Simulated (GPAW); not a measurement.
Two runs on AlGaN2 (P3m1).

Symmetry: P3m1, No. 156, trigonal system. Conventional cell: a = 3.145 Å, b = 3.145 Å, c = 5.097 Å, α = 90.00°, β = 90.00°, γ = 120.00°. Nearest to Al lie 4 N at 1.89 to 1.90 Å. Nearest to Ga lie 4 N at 1.93 to 1.96 Å. Nearest to N lie 3 Al at 1.90 Å and 1 Ga at 1.96 Å. N has 1 Al at 1.89 Å and 3 Ga at 1.93 Å nearest. Farther neighbours and most contacts between anions are not listed.

```
Al Ga N
1.0
     3.14528    0.00000    0.00000
    -1.57264    2.72389    0.00000
     0.00000    0.00000    5.09689
Al Ga N
1 1 2
Direct
  0.00000 0.00000 0.99926
  0.66667 0.33333 0.49717
  0.66667 0.33333 0.11180
  0.00000 0.00000 0.62816
```

The cell and positions are those that the Materials Project relaxed with its own functionals (PBE, PBE+U or r2SCAN), kept fixed.

The first (GPAW, G0W0 on LDA, PAW, 3×3×4 mesh, 93 bands, screening to 96 eV, Godby-Needs plasmon pole) moved the gap on the mesh from 2.98 eV to 4.51 eV.

Q: What gap does the second give (GPAW, G0W0 on LDA, extrapolated in the cutoff, PAW, 3×3×4 mesh, screening to 160 eV, Godby-Needs plasmon pole)?

4.75 eV, that is +0.24 eV from the first. 

These stock PAW sets were not made for GW; the filled d or f shell of Ga lies in the frozen core, which bears on start and correction.

In the G0W0, extrapolated in the cutoff run levels were corrected at 1 k point alone, so a gap called «on the mesh» is the least over those, and an edge elsewhere would be missed.

Wall times in the study that this comes from, which may hold more runs than are used here (GPAW, LDA, AlGaN2, 4 atoms, cutoff 600 eV), all on 4 MPI ranks of Intel Xeon Platinum 8488C (Sapphire Rapids), shared host:

| run | k-mesh | bands | screening cutoff | frequencies | wall time |
| --- | --- | --- | --- | --- | --- |
| SCF | 9×9×6 | – | – | – | 9 s |
| states at fixed density | 3×3×4 | 210 | – | – | 11 s |
| G0W0 | 3×3×4 | 93 | 96 eV | plasmon pole | 16 s |
| G0W0 | 3×3×4 | – | 160 eV | plasmon pole | 53 s |

Each time is that of one step. Some steps read the files of earlier runs, which need not all be listed here.

[Paths, hosts, dates, memory and timing lines, banners, echoed tables and standing remarks are left out of the program output.]

[Logs are printed without paths, hosts, clocks, repeated set-up lines and the standing remarks that a program may print on its own settings, such as how far it seeks lower states.]

[Runs of the session that timed out or met a known fault of the program may be left out.]

[Hosts, paths, dates, database ids (printed as entryN), source tags and the programs' standing remarks are cut or masked in the printed files.]
